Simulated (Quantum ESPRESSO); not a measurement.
# Angle-resolved view of monolayer H-MoSe2, strain -3 %, part 2 of 4

Wanted: the bands by layer, the work function or ionisation potential, and valence spectra of monolayer H-MoSe2, strain -3 %.

Quantum ESPRESSO 7.5; DFT, PBEsol, plane waves, ultrasoft GBRV pseudopotentials, scalar-relativistic.

So far, gap on the k-mesh (eV): step 2 (relaxation) 1.51.

### Step 3. Self-consistent run

The self-consistent run comes first.

File scf.in:

```
&control
  calculation = 'scf'
  prefix = 'pes'
  outdir = './tmp'
  pseudo_dir = './pp'
  tprnfor = .true.
/
&system
  ibrav = 0
  nat = 3
  ntyp = 2
  ecutwfc = 40.0
  ecutrho = 200.0
  occupations = 'smearing'
  nbnd = 21
  smearing = 'fd'
  degauss = 0.00147
/
&electrons
  conv_thr = 1.8e-08
  mixing_beta = 0.3
  electron_maxstep = 120
  mixing_mode = 'local-TF'
/
ATOMIC_SPECIES
Se 78.9710 se_pbesol_v1.uspp.F.UPF
Mo 95.9500 mo_pbesol_v1.uspp.F.UPF
CELL_PARAMETERS angstrom
 3.193242070 0.000000000 0.000000000
 -1.596621040 2.765427470 0.000000000
 0.000000000 0.000000000 18.225537710
ATOMIC_POSITIONS crystal
Se 0.000000000 0.000000000 0.592455230
Mo 0.333333330 0.666666670 0.499940820
Se 0.000000000 0.000000000 0.407426610
K_POINTS automatic
12 12 1 0 0 0
```

Run with:

```
> OMP_NUM_THREADS=1 mpirun -n 4 pw.x -nk 4 -in scf.in > scf.out
```

Log:

```text
[banner, memory and clock lines left out]
Program PWSCF v.7.5 starts

          URL

     Message from routine setup:
     using ibrav=0 with symmetry is DISCOURAGED, use correct ibrav instead

     G-vector sticks info

     bravais-lattice index     =            0
     lattice parameter (alat)  =       6.0344  a.u.
     unit-cell volume          =    1086.1031 (a.u.)^3
     number of atoms/cell      =            3
     number of atomic types    =            2
     number of electrons       =        26.00
     number of Kohn-Sham states=           21
     kinetic-energy cutoff     =      40.0000  Ry
     charge density cutoff     =     200.0000  Ry
     scf convergence threshold =      1.8E-08
     mixing beta               =       0.3000
     number of iterations used =            8  local-TF  mixing
     Exchange-correlation= SLA  PW   PSX  PSC
                           (   1   4  10   8   0   0   0)

     celldm(1)=   6.034353  celldm(2)=   0.000000  celldm(3)=   0.000000
     celldm(4)=   0.000000  celldm(5)=   0.000000  celldm(6)=   0.000000

     crystal axes: (cart. coord. in units of alat)
               a(1) = (   1.000000   0.000000   0.000000 )
               a(2) = (  -0.500000   0.866025   0.000000 )
               a(3) = (   0.000000   0.000000   5.707534 )

     reciprocal axes: (cart. coord. in units 2 pi/alat)
               b(1) = (  1.000000  0.577351 -0.000000 )
               b(2) = (  0.000000  1.154701  0.000000 )
               b(3) = (  0.000000 -0.000000  0.175207 )

     PseudoPot. # 1 for Se read from file:
     ./pp/se_pbesol_v1.uspp.F.UPF
     Pseudo is Ultrasoft + core correction, Zval =  6.0
     Generated by new atomic code, or converted to UPF format
     Using radial grid of  877 points,  6 beta functions with:
                l(1) =   0
                l(2) =   0
                l(3) =   1
                l(4) =   1
                l(5) =   2
                l(6) =   2
     Q(r) pseudized with  8 coefficients,  rinner =    1.300   1.300   1.300
                                                       1.300   1.300

     PseudoPot. # 2 for Mo read from file:
     ./pp/mo_pbesol_v1.uspp.F.UPF
     Pseudo is Ultrasoft + core correction, Zval = 14.0
     Generated by new atomic code, or converted to UPF format
     Using radial grid of  889 points,  6 beta functions with:
                l(1) =   0
                l(2) =   0
                l(3) =   1
                l(4) =   1
                l(5) =   2
                l(6) =   2
     Q(r) pseudized with  6 coefficients,  rinner =    1.000   1.000   1.000
                                                       1.000   1.000

     atomic species   valence    mass     pseudopotential
     Se                6.00    78.97100     Se( 1.00)
     Mo               14.00    95.95000     Mo( 1.00)

      6 Sym. Ops. (no inversion) found

   Cartesian axes

     site n.     atom                  positions (alat units)
         1        Se     tau(   1) = (   0.0000000   0.0000000   3.3814584  )
         2        Mo     tau(   2) = (  -0.0000000   0.5773500   2.8534292  )
         3        Se     tau(   3) = (   0.0000000   0.0000000   2.3254012  )

     number of k points=    19  Fermi-Dirac smearing, width (Ry)=  0.0015
                       cart. coord. in units 2pi/alat
        k(    1) = (   0.0000000   0.0000000   0.0000000), wk =   0.0138889
        k(    2) = (   0.0000000   0.0962251   0.0000000), wk =   0.0833333
        k(    3) = (   0.0000000   0.1924502   0.0000000), wk =   0.0833333
        k(    4) = (   0.0000000   0.2886753   0.0000000), wk =   0.0833333
        k(    5) = (   0.0000000   0.3849004   0.0000000), wk =   0.0833333
        k(    6) = (   0.0000000   0.4811254   0.0000000), wk =   0.0833333
        k(    7) = (   0.0000000  -0.5773505   0.0000000), wk =   0.0416667
        k(    8) = (   0.0833333   0.1443376   0.0000000), wk =   0.0833333
        k(    9) = (   0.0833333   0.2405627   0.0000000), wk =   0.1666667
        k(   10) = (   0.0833333   0.3367878   0.0000000), wk =   0.1666667
        k(   11) = (   0.0833333   0.4330129   0.0000000), wk =   0.1666667
        k(   12) = (   0.0833333   0.5292380   0.0000000), wk =   0.1666667
        k(   13) = (   0.1666667   0.2886753   0.0000000), wk =   0.0833333
        k(   14) = (   0.1666667   0.3849004   0.0000000), wk =   0.1666667
        k(   15) = (   0.1666667   0.4811254   0.0000000), wk =   0.1666667
        k(   16) = (   0.1666667   0.5773505   0.0000000), wk =   0.0833333
        k(   17) = (   0.2500000   0.4330129   0.0000000), wk =   0.0833333
        k(   18) = (   0.2500000   0.5292380   0.0000000), wk =   0.1666667
        k(   19) = (   0.3333333   0.5773505   0.0000000), wk =   0.0277778

     Dense  grid:    51989 G-vectors     FFT dimensions: (  27,  27, 160)

     Smooth grid:    37039 G-vectors     FFT dimensions: (  25,  25, 144)

     Initial potential from superposition of free atoms

     starting charge      25.9989, renormalised to      26.0000

     negative rho (up, down):  2.280E-03 0.000E+00
     Starting wfcs are   21 randomized atomic wfcs

     per-process dynamical memory:    44.0 Mb

     Self-consistent Calculation

     iteration #  1     ecut=    40.00 Ry     beta= 0.30
     Davidson diagonalization with overlap
     ethr =  1.00E-02,  avg # of iterations =  6.4

     negative rho (up, down):  1.139E-03 0.000E+00

     total energy              =    -226.12560866 Ry
     estimated scf accuracy    <       0.30897506 Ry

     iteration #  2     ecut=    40.00 Ry     beta= 0.30
     Davidson diagonalization with overlap
     ethr =  1.19E-03,  avg # of iterations =  1.2

     negative rho (up, down):  2.295E-04 0.000E+00

     total energy              =    -226.09719982 Ry
     estimated scf accuracy    <       0.16398997 Ry

     iteration #  3     ecut=    40.00 Ry     beta= 0.30
     Davidson diagonalization with overlap
     ethr =  6.31E-04,  avg # of iterations =  2.2

     negative rho (up, down):  6.788E-05 0.000E+00

     total energy              =    -226.10023408 Ry
     estimated scf accuracy    <       0.02645580 Ry

     iteration #  4     ecut=    40.00 Ry     beta= 0.30
     Davidson diagonalization with overlap
     ethr =  1.02E-04,  avg # of iterations =  4.5

     negative rho (up, down):  1.256E-04 0.000E+00

     total energy              =    -226.09958396 Ry
     estimated scf accuracy    <       0.00755134 Ry

     iteration #  5     ecut=    40.00 Ry     beta= 0.30
     Davidson diagonalization with overlap
     ethr =  2.90E-05,  avg # of iterations =  5.5

     negative rho (up, down):  9.319E-05 0.000E+00

     total energy              =    -226.09959194 Ry
     estimated scf accuracy    <       0.00405207 Ry

     iteration #  6     ecut=    40.00 Ry     beta= 0.30
     Davidson diagonalization with overlap
     ethr =  1.56E-05,  avg # of iterations =  5.0

     negative rho (up, down):  7.137E-05 0.000E+00

     total energy              =    -226.09941800 Ry
     estimated scf accuracy    <       0.00197609 Ry

     iteration #  7     ecut=    40.00 Ry     beta= 0.30
     Davidson diagonalization with overlap
     ethr =  7.60E-06,  avg # of iterations =  4.2

     negative rho (up, down):  2.607E-03 0.000E+00

     total energy              =    -226.09923426 Ry
     estimated scf accuracy    <       0.00149276 Ry

     iteration #  8     ecut=    40.00 Ry     beta= 0.30
     Davidson diagonalization with overlap
     ethr =  5.74E-06,  avg # of iterations =  5.7

     negative rho (up, down):  2.483E-03 0.000E+00

     total energy              =    -226.09949169 Ry
     estimated scf accuracy    <       0.00029804 Ry

     iteration #  9     ecut=    40.00 Ry     beta= 0.30
     Davidson diagonalization with overlap
     ethr =  1.15E-06,  avg # of iterations =  3.9

     negative rho (up, down):  3.170E-03 0.000E+00

     total energy              =    -226.09959254 Ry
     estimated scf accuracy    <       0.00015222 Ry

     iteration # 10     ecut=    40.00 Ry     beta= 0.30
     Davidson diagonalization with overlap
     ethr =  5.85E-07,  avg # of iterations =  4.6

     negative rho (up, down):  2.692E-03 0.000E+00

     total energy              =    -226.09962387 Ry
     estimated scf accuracy    <       0.00002874 Ry

     iteration # 11     ecut=    40.00 Ry     beta= 0.30
     Davidson diagonalization with overlap
     ethr =  1.11E-07,  avg # of iterations =  4.4

     negative rho (up, down):  2.379E-03 0.000E+00

     total energy              =    -226.09963228 Ry
     estimated scf accuracy    <       0.00000844 Ry

     iteration # 12     ecut=    40.00 Ry     beta= 0.30
     Davidson diagonalization with overlap
     ethr =  3.25E-08,  avg # of iterations =  3.1

     negative rho (up, down):  2.376E-03 0.000E+00

     total energy              =    -226.09963482 Ry
     estimated scf accuracy    <       0.00000009 Ry

     iteration # 13     ecut=    40.00 Ry     beta= 0.30
     Davidson diagonalization with overlap
     ethr =  3.38E-10,  avg # of iterations =  4.3

     negative rho (up, down):  2.376E-03 0.000E+00

     total energy              =    -226.09963495 Ry
     estimated scf accuracy    <       0.00000003 Ry

     iteration # 14     ecut=    40.00 Ry     beta= 0.30
     Davidson diagonalization with overlap
     ethr =  1.24E-10,  avg # of iterations =  2.0

     negative rho (up, down):  2.368E-03 0.000E+00

     End of self-consistent calculation

          k = 0.0000 0.0000 0.0000 (  4593 PWs)   bands (ev):

   -60.1351 -34.3919 -34.0859 -34.0859 -14.1058 -13.0779  -5.2543  -1.7072
    -1.5090  -1.5090  -0.4353  -0.4353  -0.1090   3.7275   3.7275   3.9559
     3.9559   4.8346   5.2771   5.8589   7.1200

          k = 0.0000 0.0962 0.0000 (  4587 PWs)   bands (ev):

   -60.1326 -34.3866 -34.1108 -34.0915 -13.9961 -13.0154  -5.1212  -1.9314
    -1.7815  -1.3977  -0.6119  -0.3854  -0.1088   3.3996   3.4230   3.7864
     3.8780   5.0046   5.4224   6.0771   7.6105

          k = 0.0000 0.1925 0.0000 (  4613 PWs)   bands (ev):

   -60.1260 -34.3722 -34.1784 -34.1069 -13.6804 -12.8355  -4.7672  -2.4518
    -2.4382  -1.0872  -1.0285  -0.5387  -0.1928   2.6199   3.0600   3.3963
     4.2035   5.4135   5.8382   6.4957   7.9927

          k = 0.0000 0.2887 0.0000 (  4621 PWs)   bands (ev):

   -60.1168 -34.3526 -34.2695 -34.1279 -13.2020 -12.5646  -4.4086  -3.1974
    -3.1097  -1.4969  -0.9886  -0.6534  -0.4790   2.2782   3.0047   3.2413
     4.5058   6.0527   6.4900   7.0525   8.4995

          k = 0.0000 0.3849 0.0000 (  4640 PWs)   bands (ev):

   -60.1077 -34.3594 -34.3329 -34.1487 -12.6448 -12.2557  -4.6775  -3.8610
    -3.4598  -1.8924  -1.3820  -0.6631  -0.2308   2.4505   2.7789   3.6904
     4.6961   6.8763   7.2688   7.7146   8.0132

          k = 0.0000 0.4811 0.0000 (  4650 PWs)   bands (ev):

   -60.1010 -34.4243 -34.3184 -34.1639 -12.1584 -11.9966  -5.3026  -4.4689
    -3.4780  -2.1498  -1.5896  -0.4684   0.0403   2.7565   2.8360   4.0606
     4.7847   6.7475   7.7266   7.7317   8.6071

          k = 0.0000-0.5774 0.0000 (  4644 PWs)   bands (ev):

   -60.0985 -34.4479 -34.3131 -34.1695 -11.9553 -11.8926  -5.5796  -4.7030
    -3.5096  -2.2386  -1.6502  -0.2953   0.1236   2.7902   3.0738   4.1860
     4.8087   6.1569   7.8958   8.1222   8.7110

          k = 0.0833 0.1443 0.0000 (  4614 PWs)   bands (ev):

   -60.1281 -34.3768 -34.1558 -34.1033 -13.7833 -12.8940  -4.8750  -2.2572
    -2.2406  -1.2003  -1.0610  -0.3073  -0.1474   2.8263   3.0474   3.4611
     4.1300   5.2843   5.7048   6.3805   7.8702

          k = 0.0833 0.2406 0.0000 (  4621 PWs)   bands (ev):

[...]
4.4384   5.8105   6.2459   6.8764   8.3523

          k = 0.0833 0.3368 0.0000 (  4622 PWs)   bands (ev):

[...]
4.6331   6.5633   6.9884   7.5271   8.6722

          k = 0.0833 0.4330 0.0000 (  4634 PWs)   bands (ev):

[...]
4.6550   7.3083   7.6399   7.7713   8.3155

          k = 0.0833 0.5292 0.0000 (  4642 PWs)   bands (ev):

[...]
4.4957   6.4048   8.3488   8.3674   8.9830

          k = 0.1667 0.2887 0.0000 (  4628 PWs)   bands (ev):

[...]
4.6360   6.4579   6.8910   7.4796   8.8847

          k = 0.1667 0.3849 0.0000 (  4640 PWs)   bands (ev):

[...]
4.7346   7.3033   7.6935   8.1719   8.3358

          k = 0.1667 0.4811 0.0000 (  4655 PWs)   bands (ev):

[...]
4.7865   7.0243   8.4148   8.4834   9.1528

          k = 0.1667 0.5774 0.0000 (  4662 PWs)   bands (ev):

   -60.0964 -34.4183 -34.3085 -34.2264 -11.8143 -11.7932  -5.1815  -4.7467
    -3.3691  -2.6359  -1.8316  -1.6142   0.2953   2.6620   3.4387   3.5767
     4.8040   6.4761   8.9361   9.1626   9.5064

          k = 0.2500 0.4330 0.0000 (  4676 PWs)   bands (ev):

   -60.0985 -34.3811 -34.3132 -34.2386 -12.0048 -11.8877  -4.7280  -4.4217
    -3.0695  -2.8991  -2.4705  -1.2885   0.1113   2.4548   3.1671   3.3289
     4.9562   7.5555   8.2693   8.4881   8.8612

          k = 0.2500 0.5292 0.0000 (  4686 PWs)   bands (ev):

   -60.0952 -34.3855 -34.3059 -34.2749 -11.7331 -11.7325  -4.7922  -4.7417
    -3.3218  -2.7691  -2.7272  -1.6604   0.3659   2.4978   3.0969   3.6506
     5.1835   6.9635   8.2345   9.1401   9.6783

          k = 0.3333 0.5774 0.0000 (  4710 PWs)   bands (ev):

   -60.0939 -34.3577 -34.3178 -34.3033 -11.6723 -11.6345  -4.9096  -4.3569
    -3.7682  -2.9259  -2.7160  -1.8236   0.5198   2.3566   2.9388   3.8731
     5.3836   7.3318   7.3681   9.5081  10.5580

     the Fermi energy is     1.3160 ev

!    total energy              =    -226.09963498 Ry
     estimated scf accuracy    <       0.00000001 Ry
     smearing contrib. (-TS)   =      -0.00000000 Ry
     internal energy E=F+TS    =    -226.09963498 Ry

     The total energy is F=E-TS. E is the sum of the following terms:
     one-electron contribution =    -928.92643056 Ry
     hartree contribution      =     466.48979461 Ry
     xc contribution           =     -78.22192872 Ry
     ewald contribution        =     314.55892969 Ry

     convergence has been achieved in  14 iterations

     negative rho (up, down):  2.368E-03 0.000E+00

     Forces acting on atoms (cartesian axes, Ry/au):

     atom    1 type  1   force =     0.00000000    0.00000000    0.00293583
     atom    2 type  2   force =     0.00000000    0.00000000    0.00000157
     atom    3 type  1   force =     0.00000000    0.00000000   -0.00293740

     Total force =     0.004153     Total SCF correction =     0.000197

     XML data file, charge density, pseudopotentials, collected wavefunctions

                                        0.00s GPU  (     356 calls)
```

It took 19 s on 4 MPI ranks of Arm Neoverse V1, shared host.

This step gave:

| Item | Value |
| --- | --- |
| free energy | -3076.2422 eV |
| gap on the k-mesh | 1.515 eV |

### Step 4. Planar potential and vacuum level

pp.x writes the bare plus Hartree potential and average.x takes its planar mean, whose flat part in the vacuum is the vacuum level.

File pp.in:

```
&inputpp
  prefix = 'pes'
  outdir = './tmp'
  filplot = 'v.dat'
  plot_num = 11
/
```

File average.in:

```
1
v.dat
1.0
400
3
3.779
```

Run with:

```
> OMP_NUM_THREADS=1 pp.x -in pp.in > pp.out
> OMP_NUM_THREADS=1 average.x < average.in > average.out
```

Log:

```text
[banner, memory and clock lines left out]
Program POST-PROC v.7.5 starts

          URL

     ./tmp/pes.save/

     IMPORTANT: XC functional enforced from input :
     Exchange-correlation= PBESOL
                           (   1   4  10   8   0   0   0)
     Any further DFT definition will be discarded
     Please, verify this is what you really want

     G-vector sticks info

     negative rho (up, down):  2.368E-03 0.000E+00

     Calling punch_plot, plot_num =  11
     Writing data to file  v.dat
     Message from routine chdens:
     namelist plot not found or invalid, exiting
```

Wall time 1.9 s (1 MPI rank).

This step gave:

```yaml
ionisation_potential_upper_face: 5.271 eV
upper_vacuum_level_less_the_lowest_empty_level_kohn_sham_affinity: 3.756 eV
ionisation_potential_lower_face: 5.271 eV
```

From the valence-band maximum. Table of planar mean, electrostatic potential by z:

```csv
z (Å),"planar mean, electrostatic potential (eV)"
0,5.27
1,5.27
2,5.27
3,5.27
4,5.27
5,5.23
6,4.48
7,-9.44
8,-7.46
9,-25.6
10,-5.12
11,-15.3
12,3.71
13,5.19
14,5.27
15,5.27
16,5.27
17,5.27
18,5.27
```

[end of part 2 of 4]

[Logs are printed without paths, hosts, clocks, repeated set-up lines and the standing remarks that a program may print on its own settings, such as how far it seeks lower states.]

[Hosts, paths, dates, database ids (printed as entryN), source tags and the programs' standing remarks are cut or masked in the printed files.]

[Maps of the electrostatic potential energy from the unnamed code leave out the sawtooth potential of an applied field or a dipole correction, so their vacuum need not be flat; work functions include it.]
